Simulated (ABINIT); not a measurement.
## Ca2Sn (Fm-3m): G0W0 with ABINIT, start to end

Aim: the G0W0 gap of Ca2Sn (Fm-3m) on PBEsol, step by step.

Method: PBEsol and many-body steps on it, plane waves, in ABINIT 10.8.3.

## 1. The starting structure

It takes space group Fm-3m (No. 225, cubic). Conventional cell: a = 7.561 Å, b = 7.561 Å, c = 7.561 Å, α = 90.00°, β = 90.00°, γ = 90.00°. Nearest to Ca lie 4 Sn at 3.27 Å. Nearest to Sn lie 8 Ca at 3.27 Å. Farther neighbours are not listed.

The cell and positions are those that the Materials Project relaxed with its own functionals (PBE, PBE+U or r2SCAN), kept fixed.

## 2. Ground state

This step: ABINIT 10.8.3; DFT, PBEsol, plane waves, norm-conserving pseudopotentials.

The ground-state density comes first.

Input file run.abi:

```
acell 3*1.0 Angstrom
rprim 
  0.000000000000 3.780530860000 3.780530860000
  3.780530860000 0.000000000000 3.780530860000
  3.780530860000 3.780530860000 0.000000000000
ntypat 2
znucl 20 50
natom 3
typat 1 1 2
xred 
  0.750000000000 0.750000000000 0.750000000000
  0.250000000000 0.250000000000 0.250000000000
  0.000000000000 0.000000000000 0.000000000000
pp_dirpath "pseudos"
pseudos "Ca.upf, Sn.upf"
ecut 32
ngkpt 6 6 6
nshiftk 1
shiftk 0 0 0
kptopt 1
chksymbreak 0
nband 22
occopt 1
tolvrs 1e-10
nstep 60
prtwf 0
optforces 0
optstress 0
indata_prefix "in"
outdata_prefix "out"
tmpdata_prefix "tmp"
```

The run is started by

```console
$ OMP_NUM_THREADS=1 mpirun -n 4 abinit run.abi > log
```

Numbers of over 12 decimals in the logs are rounded to 6 here.

Output:

```text
.Version 10.8.3 of ABINIT. v10.8.2 released Aug 2026.

 Symmetries : space group Fm -3 m (#225); Bravais cF (face-center cubic)
================================================================================
 Values of the parameters that define the memory need of the present run
     intxc =       0    ionmov =       0      iscf =       7    lmnmax =       6
     lnmax =       6     mgfft =      54  mpssoang =       3    mqgrid =    3001
     natom =       3  nloc_mem =       1    nspden =       1   nspinor =       1
    nsppol =       1      nsym =      48    n1xccc =    2501    ntypat =       2
    occopt =       1   xclevel =       2
-    mband =          22        mffmem =           1         mkmem =           4
       mpw =        6315          nfft =      157464          nkpt =          16
================================================================================
  Rough estimation (10% accuracy) of disk space for files :
================================================================================

--------------------------------------------------------------------------------
------------- Echo of variables that govern the present computation ------------
--------------------------------------------------------------------------------
 -outvars: echo values of preprocessed input variables --------
            acell      1.8897261259E+00  1.8897261259E+00  1.8897261259E+00 Bohr

      chksymbreak           0
             ecut      3.20000000E+01 Hartree
-          fftalg         312

              ixc     -116133
              kpt      0.00000000E+00  0.00000000E+00  0.00000000E+00
                       1.66666667E-01  0.00000000E+00  0.00000000E+00
                       3.33333333E-01  0.00000000E+00  0.00000000E+00
                       5.00000000E-01  0.00000000E+00  0.00000000E+00
                       1.66666667E-01  1.66666667E-01  0.00000000E+00
                       3.33333333E-01  1.66666667E-01  0.00000000E+00
                       5.00000000E-01  1.66666667E-01  0.00000000E+00
                      -3.33333333E-01  1.66666667E-01  0.00000000E+00
                      -1.66666667E-01  1.66666667E-01  0.00000000E+00
   [... 5 further rows ...]
                      -3.33333333E-01  3.33333333E-01  1.66666667E-01
                      -3.33333333E-01  5.00000000E-01  1.66666667E-01
         kptrlatt        6    0    0      0    6    0      0    0    6
          kptrlen      6.06202751E+01
P           mkmem           4
            natom           3
            nband          22
            ngfft          54      54      54
             nkpt          16
            nstep          60
             nsym          48
           ntypat           2
              occ      2.000000  2.000000  2.000000  2.000000  2.000000  2.000000
                       2.000000  2.000000  2.000000  2.000000  2.000000  2.000000
                       2.000000  2.000000  2.000000  2.000000  2.000000  0.000000
                       0.000000  0.000000  0.000000  0.000000
        optforces           0
        optstress           0
            prtwf           0
            rprim      0.0000000000E+00  3.7805308600E+00  3.7805308600E+00
[...]
spgroup         225

           tolvrs      1.00000000E-10

             xred      7.5000000000E-01  7.5000000000E-01  7.5000000000E-01
[...]
znucl       20.00000   50.00000

================================================================================

 chkinp: Checking input parameters for consistency.

================================================================================
== DATASET  1 ==================================================================
-   mpi_nproc: 4, omp_nthreads: 1 (-1 if OMP is not activated)

--- !DatasetInfo
iteration_state: {dtset: 1, }
dimensions: {natom: 3, nkpt: 16, mband: 22, nsppol: 1, nspinor: 1, nspden: 1, mpw: 6315, }
cutoff_energies: {ecut:  32.0, pawecutdg:  -1.0, }
electrons: {nelect:   3.40000000E+01, charge:   0.00000000E+00, occopt:   1.00000000E+00, tsmear:   1.00000000E-02, }

 Real(R)+Recip(G) space primitive vectors, cartesian coordinates (Bohr,Bohr^-1):
 R(1)=  0.0000000  7.1441679  7.1441679  G(1)= -0.0699872  0.0699872  0.0699872
 R(2)=  7.1441679  0.0000000  7.1441679  G(2)=  0.0699872 -0.0699872  0.0699872
 R(3)=  7.1441679  7.1441679  0.0000000  G(3)=  0.0699872  0.0699872 -0.0699872
 Unit cell volume ucvol=  7.2926431E+02 bohr^3
 Angles (23,13,12)=  6.00000000E+01  6.00000000E+01  6.00000000E+01 degrees

 getcut: wavevector=  0.0000  0.0000  0.0000  ngfft=  54  54  54
         ecut(hartree)=     32.000   => boxcut(ratio)=   2.09960

--- Pseudopotential description ------------------------------------------------
- Ca Generated using ONCVPSP code by D. R. Hamann
- 20.00000  10.00000  180301                  znucl, zion, pspdat
12 -116133 2 -1 1746                          pspcod,pspxc,lmax,lloc,mmax
     nproj     2     2     2
  pspatm : epsatm=   12.46101000
         --- l  ekb(1:nproj) -->
[...]
pspatm: atomic psp has been read  and splines computed

- Sn Generated using ONCVPSP code by D. R. Hamann
- 50.00000  14.00000  180301                  znucl, zion, pspdat
12 -116133 2 -1 1628                          pspcod,pspxc,lmax,lloc,mmax
     nproj     2     2     2
  pspatm : epsatm=   32.44585810
         --- l  ekb(1:nproj) -->
[...]
pspatm: atomic psp has been read  and splines computed

   1.95050786E+03                                ecore*ucvol(ha*bohr**3)
--------------------------------------------------------------------------------

_setup2: Arith. and geom. avg. npw (full set) are    6303.394    6303.384

================================================================================

--- !BeginCycle
iteration_state: {dtset: 1, }
solver: {iscf: 7, nstep: 60, nline: 4, wfoptalg: 0, }
tolerances: {tolvrs: 1.00E-10, }

     iter   Etot(hartree)      deltaE(h)  residm     vres2
 ETOT  1  -155.39743252547    -1.554E+02 4.407E-01 4.341E+01
 ETOT  2  -155.97780519262    -5.804E-01 1.827E-02 6.928E+01
 ETOT  3  -155.98367962830    -5.874E-03 3.956E-03 1.709E+01
 ETOT  4  -155.98508641943    -1.407E-03 2.056E-03 1.522E+00
 ETOT  5  -155.98522720413    -1.408E-04 1.021E-03 1.878E-01
 ETOT  6  -155.98524287723    -1.567E-05 8.114E-04 1.863E-02
 ETOT  7  -155.98524529331    -2.416E-06 4.607E-04 3.998E-04
 ETOT  8  -155.98524543263    -1.393E-07 3.772E-04 3.355E-05
 ETOT  9  -155.98524545091    -1.828E-08 2.796E-04 7.694E-07
 ETOT 10  -155.98524545314    -2.231E-09 1.757E-04 6.837E-08
 ETOT 11  -155.98524545348    -3.334E-10 1.628E-04 4.604E-08
 ETOT 12  -155.98524545353    -5.082E-11 1.293E-04 2.535E-08
 ETOT 13  -155.98524545355    -2.069E-11 1.123E-04 2.148E-10
 ETOT 14  -155.98524545354     5.798E-12 9.694E-05 3.759E-10
 ETOT 15  -155.98524545353     7.105E-12 8.779E-05 4.048E-11

 At SCF step   15       vres2   =  4.05E-11 < tolvrs=  1.00E-10 =>converged.

--- !ResultsGS
iteration_state: {dtset: 1, }
comment   : Summary of ground state results
lattice_vectors:
- [  0.0000000,   7.1441679,   7.1441679, ]
- [  7.1441679,   0.0000000,   7.1441679, ]
- [  7.1441679,   7.1441679,   0.0000000, ]
lattice_lengths: [  10.10338,   10.10338,   10.10338, ]
lattice_angles: [ 60.000,  60.000,  60.000, ] # degrees, (23, 13, 12)
lattice_volume:   7.2926431E+02
convergence: {deltae:  7.105E-12, res2:  4.048E-11, residm:  8.779E-05, diffor:  0.000E+00, }
etotal    :  -1.55985245E+02
entropy   :   0.00000000E+00
fermie    :   1.26466150E-01
cartesian_stress_tensor: null
pressure_GPa: null
xred      :
- [  7.5000E-01,   7.5000E-01,   7.5000E-01, Ca]
- [  2.5000E-01,   2.5000E-01,   2.5000E-01, Ca]
- [  0.0000E+00,   0.0000E+00,   0.0000E+00, Sn]
cartesian_forces: null
force_length_stats: {min: null, max: null, mean: null, }

 Integrated electronic density in atomic spheres:
 ------------------------------------------------
 Atom  Sphere_radius  Integrated_density
[...]
2        2.00000          7.57381583
    3        2.00000         10.54883298
================================================================================

 ----iterations are completed or convergence reached----

 Mean square residual over all n,k,spin=   15.288E-07; max=  87.786E-06
 reduced coordinates (array xred) for    3 atoms
       0.750000000000      0.750000000000      0.750000000000
       0.250000000000      0.250000000000      0.250000000000
       0.000000000000      0.000000000000      0.000000000000
 rms dE/dt=  0.0000E+00; max dE/dt=  0.0000E+00; dE/dt below (all hartree)
    1       0.000000000000      0.000000000000      0.000000000000
    2       0.000000000000      0.000000000000      0.000000000000
    3       0.000000000000      0.000000000000      0.000000000000

 cartesian coordinates (angstrom) at end:
    1      5.670796     5.670796     5.670796
    2      1.890265     1.890265     1.890265
    3      0.000000     0.000000     0.000000
 length scales=  1.889726125908  1.889726125908  1.889726125908 bohr
              =  1.000000000000  1.000000000000  1.000000000000 angstroms
 prteigrs : about to open file out_EIG
 Fermi (or HOMO) energy (hartree) =   0.12647   Average Vxc (hartree)=  -0.31244
 Eigenvalues (hartree) for nkpt=  16  k points:
 kpt#   1, nband= 22, wtk=  0.00463, kpt=  0.0000  0.0000  0.0000 (reduced coord)
  -1.37215   -1.37133   -0.67827   -0.67827   -0.67827   -0.67488   -0.67488   -0.67488
  -0.59313   -0.59313   -0.59313   -0.59268   -0.59268   -0.11435    0.11888    0.11888
   0.11888    0.18613    0.19585    0.19585    0.28973    0.28974
 prteigrs : prtvol=0 or 1, do not print more k-points.

--- !EnergyTerms
iteration_state     : {dtset: 1, }
comment             : Components of total free energy in Hartree
kinetic             :  7.31805042443801E+01
hartree             :  4.26826136243712E+01
xc                  : -3.63086904926910E+01
Ewald energy        : -8.68763207904169E+01
psp_core            :  2.67462403830987E+00
local_psp           : -1.35704971063378E+02
non_local_psp       : -1.56330050141098E+01
total_energy        : -1.55985245453535E+02
total_energy_eV     : -4.24457476271028E+03
band_energy         : -1.91221219501331E+01

== END DATASET(S) ==============================================================
================================================================================

 -outvars: echo values of variables after computation  --------
           etotal     -1.5598524545E+02
            nband          22
             nkpt          16
          spgroup         225
 [... the other variables as echoed above ...]

 Calculation completed.
```

Wall time 40 s (4 MPI ranks of Arm Neoverse V1, shared host); peak memory 0.41 GiB.

This step gave:

| Quantity | Value |
| --- | --- |
| total energy | -4244.5748 eV |
| gap | 0.6313 eV |
| k of the valence top | 0.5, 0, 0 |
| k of the conduction bottom | 0.5, 0.5, 0 |
| least direct gap | 0.6953 eV |

The gap is indirect, with the least direct gap 0.06 eV higher.

## 3. Empty states on the mesh, 2×2×2 mesh, 67 bands

The sums over transitions need many empty states on a uniform mesh; this step solves for them.

Changes to run.abi since step 2:

```diff
@@ -16,3 +16,3 @@
 ecut 32
-ngkpt 6 6 6
+ngkpt 2 2 2
 nshiftk 1
@@ -21,9 +21,10 @@
 chksymbreak 0
-nband 22
-occopt 1
-tolvrs 1e-10
+iscf -2
+irdden 1
+istwfk *1
+nband 67
+nbdbuf 6
+tolwfr 1e-09
 nstep 60
-prtwf 0
-optforces 0
-optstress 0
+prtvol 0
 indata_prefix "in"
```

Output:

```text
.Version 10.8.3 of ABINIT. v10.8.2 released Aug 2026.

 Symmetries : space group Fm -3 m (#225); Bravais cF (face-center cubic)
[... echo of the input left out ...]
== DATASET  1 ==================================================================
-   mpi_nproc: 4, omp_nthreads: 1 (-1 if OMP is not activated)
-    --> not optimal distribution: autoparal keyword recommended in input file <--

--- !DatasetInfo
iteration_state: {dtset: 1, }
dimensions: {natom: 3, nkpt: 3, mband: 67, nsppol: 1, nspinor: 1, nspden: 1, mpw: 6346, }
cutoff_energies: {ecut:  32.0, pawecutdg:  -1.0, }
electrons: {nelect:   3.40000000E+01, charge:   0.00000000E+00, occopt:   1.00000000E+00, tsmear:   1.00000000E-02, }

 Real(R)+Recip(G) space primitive vectors, cartesian coordinates (Bohr,Bohr^-1):
 R(1)=  0.0000000  7.1441679  7.1441679  G(1)= -0.0699872  0.0699872  0.0699872
 R(2)=  7.1441679  0.0000000  7.1441679  G(2)=  0.0699872 -0.0699872  0.0699872
 R(3)=  7.1441679  7.1441679  0.0000000  G(3)=  0.0699872  0.0699872 -0.0699872
 Unit cell volume ucvol=  7.2926431E+02 bohr^3
 Angles (23,13,12)=  6.00000000E+01  6.00000000E+01  6.00000000E+01 degrees

 getcut: wavevector=  0.0000  0.0000  0.0000  ngfft=  54  54  54
         ecut(hartree)=     32.000   => boxcut(ratio)=   2.09960

--- Pseudopotential description ------------------------------------------------
- Ca Generated using ONCVPSP code by D. R. Hamann
- 20.00000  10.00000  180301                  znucl, zion, pspdat
12 -116133 2 -1 1746                          pspcod,pspxc,lmax,lloc,mmax
     nproj     2     2     2
  pspatm : epsatm=   12.46101000
         --- l  ekb(1:nproj) -->
             0   10.054847    0.973777
             1    2.998958    0.458102
             2   -3.447298   -1.091650
 pspatm: atomic psp has been read  and splines computed

- Sn Generated using ONCVPSP code by D. R. Hamann
- 50.00000  14.00000  180301                  znucl, zion, pspdat
12 -116133 2 -1 1628                          pspcod,pspxc,lmax,lloc,mmax
     nproj     2     2     2
  pspatm : epsatm=   32.44585810
         --- l  ekb(1:nproj) -->
[...]
pspatm: atomic psp has been read  and splines computed

--------------------------------------------------------------------------------

================================================================================
 prteigrs : about to open file out_EIG
 Non-SCF case, kpt    1 (  0.00000  0.00000  0.00000), residuals and eigenvalues=
  6.44E-10  3.37E-10  2.58E-10  3.28E-10  8.00E-10  1.70E-10  4.71E-10  7.91E-10
  2.72E-10  4.54E-10  7.63E-10  2.62E-10  3.56E-10  7.93E-10  3.18E-10  4.15E-10
  6.85E-10  1.82E-10  2.85E-10  5.30E-10  1.76E-10  2.96E-10  5.09E-10  1.95E-10
[...]
-1.3721E+00 -1.3713E+00 -6.7827E-01 -6.7827E-01 -6.7827E-01 -6.7488E-01
 -6.7488E-01 -6.7488E-01 -5.9313E-01 -5.9313E-01 -5.9313E-01 -5.9268E-01
 -5.9268E-01 -1.1435E-01  1.1888E-01  1.1888E-01  1.1888E-01  1.8613E-01
[...]
9.6021E-01  9.6763E-01  9.7077E-01  9.7077E-01  9.7077E-01  9.8061E-01
  9.8061E-01  9.8061E-01  1.0165E+00  1.0238E+00  1.0238E+00  1.0431E+00
  1.0903E+00
 prteigrs : prtvol=0 or 1, do not print more k-points.

--- !ResultsGS
iteration_state: {dtset: 1, }
comment   : Summary of ground state results
lattice_vectors:
- [  0.0000000,   7.1441679,   7.1441679, ]
- [  7.1441679,   0.0000000,   7.1441679, ]
- [  7.1441679,   7.1441679,   0.0000000, ]
lattice_lengths: [  10.10338,   10.10338,   10.10338, ]
lattice_angles: [ 60.000,  60.000,  60.000, ] # degrees, (23, 13, 12)
lattice_volume:   7.2926431E+02
convergence: {deltae:  0.000E+00, res2:  0.000E+00, residm:  9.973E-10, diffor:  0.000E+00, }
etotal    :  -1.55985245E+02
entropy   :   0.00000000E+00
fermie    :   1.26466150E-01
cartesian_stress_tensor: null
pressure_GPa: null
xred      :
- [  7.5000E-01,   7.5000E-01,   7.5000E-01, Ca]
- [  2.5000E-01,   2.5000E-01,   2.5000E-01, Ca]
- [  0.0000E+00,   0.0000E+00,   0.0000E+00, Sn]
cartesian_forces: null
force_length_stats: {min: null, max: null, mean: null, }

 Integrated electronic density in atomic spheres:
 ------------------------------------------------
 Atom  Sphere_radius  Integrated_density
[...]
================================================================================

 ----iterations are completed or convergence reached----

 Mean square residual over all n,k,spin=   47.220E-11; max=  99.731E-11
 reduced coordinates (array xred) for    3 atoms
[...]
0.000000000000      0.000000000000      0.000000000000

 cartesian coordinates (angstrom) at end:
    1      5.670796     5.670796     5.670796
    2      1.890265     1.890265     1.890265
    3      0.000000     0.000000     0.000000
 length scales=  1.889726125908  1.889726125908  1.889726125908 bohr
              =  1.000000000000  1.000000000000  1.000000000000 angstroms
 prteigrs : about to open file out_EIG
 Eigenvalues (hartree) for nkpt=   3  k points:
 kpt#   1, nband= 67, wtk=  0.12500, kpt=  0.0000  0.0000  0.0000 (reduced coord)
[...]
0.81661    0.95148    0.95148    0.95148    0.96021    0.96021    0.96021    0.96763
   0.97077    0.97077    0.97077    0.98061    0.98061    0.98061    1.01650    1.02381
   1.02381    1.04307    1.09031
 prteigrs : prtvol=0 or 1, do not print more k-points.

== END DATASET(S) ==============================================================
================================================================================

 -outvars: echo values of variables after computation  --------
            nband          67
             nkpt           3
          spgroup         225
 [... the other variables as echoed above ...]

 Calculation completed.
```

It took 15 s on 4 MPI ranks; peak memory 0.31 GiB.

This step gave:

```
gap                                                           : 0.6313 eV
k of the valence top                                          : 0.5, 0, 0
k of the conduction bottom                                    : 0.5, 0.5, 0
least direct gap                                              : 0.6953 eV
k points computed                                             : 3
lowest point of the top converged band, above the valence top : 23.24 eV
```

On this mesh the gap is 0.631 eV.

(Part 1 of 2 ends here.)

[Paths, hosts, dates, memory and timing lines, banners, echoed tables and standing remarks are left out of the program output.]

[Logs are printed without paths, hosts, clocks, repeated set-up lines and the standing remarks that a program may print on its own settings, such as how far it seeks lower states.]

[Runs of the session that timed out or met a known fault of the program may be left out.]

[Hosts, paths, dates, database ids (printed as entryN), source tags and the programs' standing remarks are cut or masked in the printed files.]

[G0W0 gaps are taken among the corrected bands and points alone; a level outside them can change the order at an edge.]

[Where the unnamed code stands beside ABINIT at settings called matched, ABINIT's density can come from a denser mesh and the files from another edition; pairs whose starting gaps differed by over 0.03 eV were left out, so agreement reads better than it is.]
